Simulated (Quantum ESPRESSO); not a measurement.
# Moments of SrFeO3 from a parallel start

Wanted: the size of the moments of SrFeO3 in the parallel state.

Method: PBE with U = 2.7 eV on Fe d (ortho-atomic projectors); plane waves with GBRV 1.5 PBE potentials, no spin-orbit coupling, in Quantum ESPRESSO 7.5.

Report form: the programs' logs are mostly left out.

## Step 1: Starting point

Symmetry: Pm-3m, No. 221, cubic system. Conventional cell: a = 3.829 Å, b = 3.829 Å, c = 3.829 Å, α = 90.00°, β = 90.00°, γ = 90.00°. Nearest to Sr lie 12 O at 2.71 Å. Fe has 6 O at 1.91 Å nearest. Nearest to O lie 2 Fe at 1.91 Å and 4 Sr at 2.71 Å. Farther neighbours and most contacts between anions are not listed.

The cell comes from Materials Project 2023-11-01, a database of computed structures, and need not be the stable phase.

## Step 2: Run 1 (ferro +)

The signs are those of the starting moments on the seeded atoms, the atoms that are given a moment.

Input file pw.in:

```
&CONTROL
  calculation = 'scf'
  prefix = 'pwscf'
  outdir = './tmp'
  pseudo_dir = './pseudo'
  disk_io = 'nowf'
/
&SYSTEM
  ibrav = 0
  nat = 5
  ntyp = 3
  ecutwfc = 40
  ecutrho = 280
  nbnd = 33
  occupations = 'smearing'
  smearing = 'fd'
  degauss = 0.00734986
  nspin = 2
  starting_magnetization(1) = 0
  starting_magnetization(2) = 0.25
  starting_magnetization(3) = 0
/
&ELECTRONS
  conv_thr = 1d-08
  electron_maxstep = 150
  mixing_beta = 0.3
/
ATOMIC_SPECIES
Sr     87.6200 sr_pbe_v1.uspp.F.UPF
Fe     55.8450 fe_pbe_v1.5.uspp.F.UPF
O      15.9990 o_pbe_v1.2.uspp.F.UPF
CELL_PARAMETERS bohr
   7.2354094515    0.0000000000    0.0000000000
   0.0000000000    7.2354094515    0.0000000000
   0.0000000000    0.0000000000    7.2354094515
ATOMIC_POSITIONS crystal
Sr      0.0000000000    0.0000000000    0.0000000000
Fe      0.5000000000    0.5000000000    0.5000000000
O       0.0000000000    0.5000000000    0.5000000000
O       0.5000000000    0.0000000000    0.5000000000
O       0.5000000000    0.5000000000    0.0000000000
K_POINTS automatic
6 6 6 0 0 0
HUBBARD {ortho-atomic}
U Fe-3d 2.7000
```

Command:

```sh
OMP_NUM_THREADS=1 mpirun -n 2 pw.x -nk 2 -in pw.in > pw.out
```

Elapsed: 41 s, on 2 MPI ranks of Arm Neoverse N1, shared host; peak memory 0.31 GiB.

Spin moment in the atom's sphere by atom:

```tsv
atom	spin moment in the atom's sphere (μB)
Sr1	0.01
Fe2	3.32
O3	0.11
O4	0.11
O5	0.11
```

Read from the output:

```
smearing term TS       : 0.02116 eV
magnetization          : 4.027 μB
absolute magnetization : 4.159 μB
final state            : ferromagnetic
```

Spin density in the ac plane at fractional y = 0.500, with atoms of Fe and O within 0.2 Å of it.

Values in e/Å³, 14 rows by 14 columns, each cell a mean:
```
 0.0  0.0  0.0  0.0  0.0  0.1  0.1 -0.1  0.1  0.1  0.0  0.0  0.0  0.0
 0.0  0.0  0.0  0.0  0.0  0.0  0.0 -0.1  0.0  0.0  0.0  0.0  0.0  0.0
 0.0  0.0  0.0  0.0  0.0  0.0  0.0  0.0  0.0  0.0  0.0  0.0  0.0  0.0
 0.0  0.0  0.0  0.0  0.0  0.1  0.1  0.1  0.1  0.1  0.0  0.0  0.0  0.0
 0.1  0.0  0.0  0.0  0.1  0.4  0.8  1.0  0.7  0.3  0.1  0.0  0.0  0.1
 0.2  0.0  0.0  0.0  0.2  1.2  3.5  4.5  2.8  0.7  0.1  0.0  0.0  0.1
 0.2 -0.1 -0.1  0.0  0.3  1.7  5.7  7.8  4.5  1.0  0.1  0.0 -0.1 -0.1
 0.3  0.0  0.0  0.0  0.2  1.4  4.3  5.7  3.5  0.8  0.1  0.0  0.0  0.1
 0.1  0.1  0.0  0.0  0.1  0.6  1.4  1.7  1.2  0.4  0.1  0.0  0.0  0.1
 0.0  0.0  0.0  0.0  0.0  0.1  0.2  0.3  0.2  0.1  0.0  0.0  0.0  0.0
 0.0  0.0  0.0  0.0  0.0  0.0  0.0  0.0  0.0  0.0  0.0  0.0  0.0  0.0
 0.0  0.0  0.0  0.0  0.0  0.0  0.0 -0.1  0.0  0.0  0.0  0.0  0.0  0.0
 0.0  0.0  0.0  0.0  0.0  0.1  0.0 -0.1  0.0  0.0  0.0  0.0  0.0  0.0
 0.0  0.0  0.0  0.0  0.0  0.1  0.3  0.2  0.2  0.1  0.0  0.0  0.0  0.0
```
Columns run along a (3.8 Å), rows up along c (3.8 Å). Atoms in or near the plane, at fractional coordinates: Fe at (0.50, 0.50), O at (0.00, 0.50), O at (0.50, 0.00).

Valence density in the ac plane at fractional y = 0.500, with atoms of Fe and O within 0.2 Å of it. It is the smooth field of the valence electrons, not physical close to the nuclei.

Ten steps, logarithmic in the rise over the least value, from '_' (0 e/Å³) to '@' (21 e/Å³), each cell a mean:
```
______..--++**##**==::..____
______..::==++++++--..______
....____..::------::..____..
::::......::------::......::
++==--::::==****++--::::--==
##**==::--**@@@@%%++----++**
##**++--==##@@@@@@**----++##
##**==----##@@@@@@**----++**
++++--::::++####**==::::==++
--::::....::--==--::....::--
..........::----::::..__....
______..::--==++==--..______
______..::++******==::..____
______..--++######++::..____
```
Columns run along a (3.8 Å), rows up along c (3.8 Å). Atoms in or near the plane, at fractional coordinates: Fe at (0.50, 0.50), O at (0.00, 0.50), O at (0.50, 0.00).

## Step 3: Start 2: no spin polarisation

Edit pw.in of step 2 so:

```diff
@@ -13,3 +13,3 @@
   ecutrho = 280
-  nbnd = 33
+  nbnd = 31
   occupations = 'smearing'
@@ -17,6 +17,2 @@
   degauss = 0.00734986
-  nspin = 2
-  starting_magnetization(1) = 0
-  starting_magnetization(2) = 0.25
-  starting_magnetization(3) = 0
 /
```

The job ended after 22 s (2 MPI ranks; peak memory 0.23 GiB).

This step gave:

```yaml
smearing_term_ts: 0.2380 eV
final_state: non-magnetic (no spin polarisation)
```

## Step 4: An input with a fault

One input was spoiled on purpose, to see how the program answers.

Edit pw.in of step 3 so:

```diff
@@ -13,6 +13,10 @@
   ecutrho = 280
-  nbnd = 31
+  nbnd = 33
   occupations = 'smearing'
   smearing = 'fd'
-  degauss = 0.00734986
+  degaus = 0.00734986
+  nspin = 2
+  starting_magnetization(1) = 0
+  starting_magnetization(2) = 0.25
+  starting_magnetization(3) = 0
 /
@@ -20,3 +24,3 @@
   conv_thr = 1d-08
-  electron_maxstep = 150
+  electron_maxstep = 50
   mixing_beta = 0.3
@@ -27,6 +31,6 @@
 O      15.9990 o_pbe_v1.2.uspp.F.UPF
-CELL_PARAMETERS bohr
-   7.2354094515    0.0000000000    0.0000000000
-   0.0000000000    7.2354094515    0.0000000000
-   0.0000000000    0.0000000000    7.2354094515
+CELL_PARAMETERS angstrom
+   3.8288137933    0.0000000000    0.0000000000
+   0.0000000000    3.8288137933    0.0000000000
+   0.0000000000    0.0000000000    3.8288137933
 ATOMIC_POSITIONS crystal
```

The job ended after 0.96 s (2 MPI ranks; peak memory 0.05 GiB).

The program refused the input before any cycle.

The program's message: “read_namelists (1): bad line in namelist &system: " degaus = 0.00734986" (error could be in the previous line)”

A key was misspelt on purpose.

## Step 5: Ranking

An order is kept where moments of 0.15 μB or more survive with the typed signs; meshes match where a doubled cell samples the same k points as the first cell.

Orders:

```tsv
start	final state	typed order kept	energy over the lowest (meV a seeded atom)	largest site moment (μB)	net moment (μB a cell of the first run)	mesh matched	CPU time (s)
ferro +	ferromagnetic	yes	0	3.316	4.027	yes	80.51
no spin polarisation	non-magnetic	-	1880	0	0	yes	42.44
```

## Step 6: The lowest state again, with its states saved

Edit pw.in of step 4 so:

```diff
@@ -5,3 +5,3 @@
   pseudo_dir = './pseudo'
-  disk_io = 'nowf'
+  disk_io = 'low'
 /
@@ -9,2 +9,3 @@
   ibrav = 0
+  celldm(1) = 8
   nat = 5
@@ -13,6 +14,6 @@
   ecutrho = 280
-  nbnd = 33
+  nbnd = 37
   occupations = 'smearing'
   smearing = 'fd'
-  degaus = 0.00734986
+  degauss = 0.00734986
   nspin = 2
@@ -24,3 +25,3 @@
   conv_thr = 1d-08
-  electron_maxstep = 50
+  electron_maxstep = 150
   mixing_beta = 0.3
@@ -31,6 +32,6 @@
 O      15.9990 o_pbe_v1.2.uspp.F.UPF
-CELL_PARAMETERS angstrom
-   3.8288137933    0.0000000000    0.0000000000
-   0.0000000000    3.8288137933    0.0000000000
-   0.0000000000    0.0000000000    3.8288137933
+CELL_PARAMETERS alat
+   0.9044261814408    0.0000000000000    0.0000000000000
+   0.0000000000000    0.9044261814408    0.0000000000000
+   0.0000000000000    0.0000000000000    0.9044261814408
 ATOMIC_POSITIONS crystal
```

Wall time 48 s (2 MPI ranks); peak memory 0.29 GiB; 94 s of CPU time.

Numbers from this step:

```yaml
smearing_term_ts: 0.02116 eV
magnetization: 4.027 μB
absolute_magnetization: 4.159 μB
final_state: ferromagnetic
largest_moment: 3.316 μB
```

## Step 7: Löwdin moments

projwfc.x projects the saved states on orthogonalised atomic orbitals of the pseudopotential files.

It took 3 s on 2 MPI ranks; peak memory 0.11 GiB.

```tsv
atom	moment in the sphere (μB)	Löwdin moment (μB)	Löwdin charge (e)
Sr1	0.007	0.009	9.657
Fe2	3.316	3.630	15.204
O3	0.112	0.130	6.356
O4	0.112	0.130	6.356
O5	0.112	0.130	6.356
```

## Step 8: Occupations of the corrected shells in the lowest state

Occupations of the Hubbard shells:

```tsv
block	type	shell	spin	electrons	occupation numbers
2	Fe	3d	up	4.683	0.847 0.847 0.996 0.996 0.996
2	Fe	3d	down	1.099	0.178 0.178 0.178 0.283 0.283
```

## Step 9: Summary of results

* state found: ferromagnetic (from ferro +)
* largest site moment: 3.32 μB
* state without moments (under the same U): 1880 meV a seeded atom higher

Under a U the spinless run pays the Hubbard penalty of a partly filled shell, so its energy overstates what forming the moments gains. The largest moment reads 3.32 μB in the sphere and 3.63 μB by Löwdin projection; a site moment hangs on how space is shared out. No opposed start was run, so this says nothing of the order that the crystal takes. Energies are free energies at an electronic temperature of 1160 K, which lowers moments and differences where the moments are itinerant. The smearing term is large for its width, so states at the Fermi level are partly filled: at this level the cell is a metal or has a gap of a few widths at most. Degenerate orbitals of a corrected shell are partly filled. Whether a state of lower symmetry lies under this one was not tested; under a U it often does.

[Logs and program files are shortened in this print: banners, set-up blocks, solver, clock and traceback lines can be left out without a mark of their own.]

[Logs are printed without paths, hosts, clocks, repeated set-up lines and the standing remarks that a program may print on its own settings, such as how far it seeks lower states.]

[Hosts, paths, dates, database ids (printed as entryN), source tags and the programs' standing remarks are cut or masked in the printed files.]

[Where a cell is said to come from a database of computed structures, the database is the Materials Project.]
